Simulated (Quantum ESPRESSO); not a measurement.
# Band edges of ZnS(110) under the vacuum level, part 2 of 2

Aim: the bulk band edges under the vacuum level at ZnS(110), before and after the surface relaxes.

Quantum ESPRESSO 7.5; plane-wave DFT, PBE, GBRV ultrasoft pseudopotentials.

So far. Step 8 (Planar and running averages): Where the running mean is not flat inside, average.x's window, rounded to the grid, doesn't match the spacings there. Step 9 (Projected density of states of the relaxed slab): The atomic orbitals miss 0.2 % of the occupied states; for empty states the projections can miss much more.

### 10. SCF with pw.x of the bulk crystal

The bulk crystal in a cell of two such layers; its band edges will be hung on the mean potential.

System of this step: ZnS, zinc blende at a = 5.45 Å. Symmetry: F-43m, No. 216, cubic system. Conventional cell: a = 5.450 Å, b = 5.450 Å, c = 5.450 Å, α = 90.00°, β = 90.00°, γ = 90.00°. Nearest to Zn lie 4 S at 2.36 Å. S has 4 Zn at 2.36 Å nearest. Farther neighbours and most contacts between anions are not listed.

Contents of a.in:

```
&control
  prefix = 'a'
  outdir = './out'
  pseudo_dir = './pseudo'
  calculation = 'scf'
  tprnfor = .true.
/
&system
  ibrav = 0
  nat = 4
  ntyp = 2
  ecutwfc = 40
  ecutrho = 200
  occupations = 'smearing'
  smearing = 'fd'
  degauss = 0.002
/
&electrons
  conv_thr = 1e-08
  mixing_beta = 0.4
  electron_maxstep = 120
/
ATOMIC_SPECIES
  Zn  65.3800  zn_pbe_v1.uspp.F.UPF
  S   32.0600  s_pbe_v1.4.uspp.F.UPF
CELL_PARAMETERS angstrom
  5.45000000000000 0.00000000000000 0.00000000000000
  0.00000000000000 3.85373195746668 0.00000000000000
  0.00000000000000 0.00000000000000 3.85373195746668
ATOMIC_POSITIONS crystal
  Zn  0.000000000000 0.000000000000 0.000000000000
  S   0.250000000000 0.500000000000 0.000000000000
  Zn  0.500000000000 0.500000000000 0.500000000000
  S   0.750000000000 0.000000000000 0.500000000000
K_POINTS automatic
  6 8 8 0 0 0
```

The run is started by

```sh
OMP_NUM_THREADS=1 mpirun -n 8 pw.x -nk 8 -in a.in > a.out
```

It took 19 s on 8 MPI ranks of Arm Neoverse N1, shared host; peak memory 0.59 GiB; 2.6 min of CPU time.

This step gave:

| Quantity | Value |
| --- | --- |
| free energy | -13218.4920 eV |
| Fermi energy | 7.876 eV |

The run needed 9 iterations to bring the estimated error under 1e-08 Ry.

### 11. Band structure of the bulk crystal

The density is frozen and the levels are solved along a path.

a.bands.in is the input of step 10 with these lines changed:

```diff
@@ -1,7 +1,6 @@
 &control
-  prefix = 'a'
+  prefix = 'a.bands'
   outdir = './out'
   pseudo_dir = './pseudo'
-  calculation = 'scf'
-  tprnfor = .true.
+  calculation = 'bands'
 /
@@ -16,5 +15,6 @@
   degauss = 0.002
+  nbnd = 34
 /
 &electrons
-  conv_thr = 1e-08
+  conv_thr = 1e-07
   mixing_beta = 0.4
@@ -34,3 +34,9 @@
   S   0.750000000000 0.000000000000 0.500000000000
-K_POINTS automatic
-  6 8 8 0 0 0
+K_POINTS crystal_b
+6
+  0.0000000000 0.0000000000 0.0000000000 20
+  1.0000000000 0.0000000000 0.0000000000 1
+  0.0000000000 0.0000000000 0.0000000000 20
+  0.5000000000 0.0000000000 0.5000000000 1
+  0.0000000000 0.0000000000 0.0000000000 20
+  0.0000000000 0.5000000000 0.5000000000 1
```

The run is started by

```sh
cp -r out/a.save out/a.bands.save
cp out/a.xml out/a.bands.xml
OMP_NUM_THREADS=1 mpirun -n 8 pw.x -nk 8 -in a.bands.in > a.bands.out
```

It took 17 s on 8 MPI ranks; peak memory 0.5 GiB; 2.2 min of CPU time.

Read from the output:

| Property | Result |
| --- | --- |
| valence top, on the run's zero | 6.400 eV |
| conduction bottom, on the run's zero | 8.395 eV |
| gap by band count | 1.995 eV |

Band numbers count within the set of bands kept for display. Electronic bands along the path, in eV, zero at the Fermi level, which the smearing puts inside the gap; v1 is the highest filled band, c1 the lowest empty one:

```
  point     v4     v3     v2     v1    c1    c2    c3    c4
      L  -2.31  -2.31  -2.31  -2.31  1.78  1.78  5.44  5.44
halfway  -3.79  -3.01  -1.93  -1.93  1.91  2.84  4.44  5.38
      Γ  -3.61  -1.48  -1.48  -1.48  0.52  1.99  2.59  4.91
halfway  -4.09  -4.01  -2.66  -2.66  2.94  3.09  4.23  4.43
      X  -3.61  -3.61  -3.61  -3.61  1.99  1.99  2.59  2.59
```

This cell folds an X point onto Γ; unfolded, the conduction bottom lies at Γ.

### 12. Electrostatic potential of the bulk crystal

Contents of a.pot.in:

```
&inputpp
  prefix = 'a'
  outdir = './out'
  filplot = 'a.pot.dat'
  plot_num = 11
/
```

The run is started by

```sh
OMP_NUM_THREADS=1 mpirun -n 8 pp.x -in a.pot.in > a.pot.out
```

It took 0.98 s on 8 MPI ranks; peak memory 0.14 GiB.

Electrostatic potential energy of an electron; zero at the Fermi level, which the smearing puts inside the gap. The potential energy, planar mean by z:

```
z (Å)  potential energy, planar mean (eV)
 0.00                               -9.26
 0.21                               -8.11
 0.32                               -6.80
 0.54                               -3.42
 0.75                              -0.710
 0.86                             -0.0438
 1.07                             -0.0438
 1.28                               -1.86
 1.39                               -3.42
 1.61                               -6.80
 1.82                               -8.96
 1.93                               -9.26
 2.14                               -8.11
 2.36                               -5.17
 2.46                               -3.42
 2.68                              -0.710
 2.89                               0.166
 3.00                             -0.0438
 3.21                               -1.86
 3.43                               -5.17
 3.53                               -6.80
 3.75                               -8.96
```

### 13. Macroscopic average

Contents of a.avg.in:

```
1
a.pot.dat
1.0
40
3
7.2824979573
```

The run is started by

```sh
OMP_NUM_THREADS=1 average.x < a.avg.in > a.avg.out
```

The job ended after 0.51 s (1 MPI rank; peak memory 0.14 GiB).

Numbers from this step:

```
average.x's running mean over the crystal, on the run's own zero                  : 3.475 eV
mean potential by an exact Fourier window over the crystal, on the run's own zero : 3.475 eV
```

### 14. The arithmetic

In the relaxed slab the vacuum level is 6.882 eV and the mean potential in the middle -2.160 eV, on the run's zero. In the bulk the valence top lies 2.925 eV over the mean potential. So IE = 6.882 − (-2.160) − 2.925 = 6.117 eV.

### 15. Results

* bulk valence top under the vacuum, relaxed face: 6.12 eV
* bulk conduction bottom under the vacuum, relaxed face: 4.12 eV
* bulk valence top under the vacuum, ideal face: 5.45 eV
* buckling angle of the top chain, seen along the chain: 27.7 degrees
* gap of the slab on the mesh: 2.20 eV
* bulk gap along the path: 1.99 eV

**Reading.** At the relaxed face the bulk valence top lies 6.12 eV under the vacuum level and the conduction bottom 4.12 eV (PBE, GBRV ultrasoft). The top S atom ends 0.57 Å above its Zn neighbour, a buckling angle of 28° seen along the chain. Relaxation moves the ionisation energy by +0.66 eV, a change of the surface dipole alone, since the bulk levels are the same. The slab's gap of 2.20 eV exceeds the bulk's 1.99 eV, as confinement does where no surface state lies deep in the gap. Experiments, on faces that may differ from this one, give 7.5 eV, as collected in arxiv:1603.01428 (2016); the value here lies 1.38 eV under it. These are Kohn-Sham levels: semilocal valence tops lie too high and gaps are too small, so real ionisation energies are mostly larger. The lattice constant was set to 5.45 Å, near the PBE value; the thickness was not varied.

[Logs are printed without paths, hosts, clocks, repeated set-up lines and the standing remarks that a program may print on its own settings, such as how far it seeks lower states.]

[Hosts, paths, dates, database ids (printed as entryN), source tags and the programs' standing remarks are cut or masked in the printed files.]

[Maps of the electrostatic potential energy from the unnamed code leave out the sawtooth potential of an applied field or a dipole correction, so their vacuum need not be flat; planar profiles and work functions include it.]
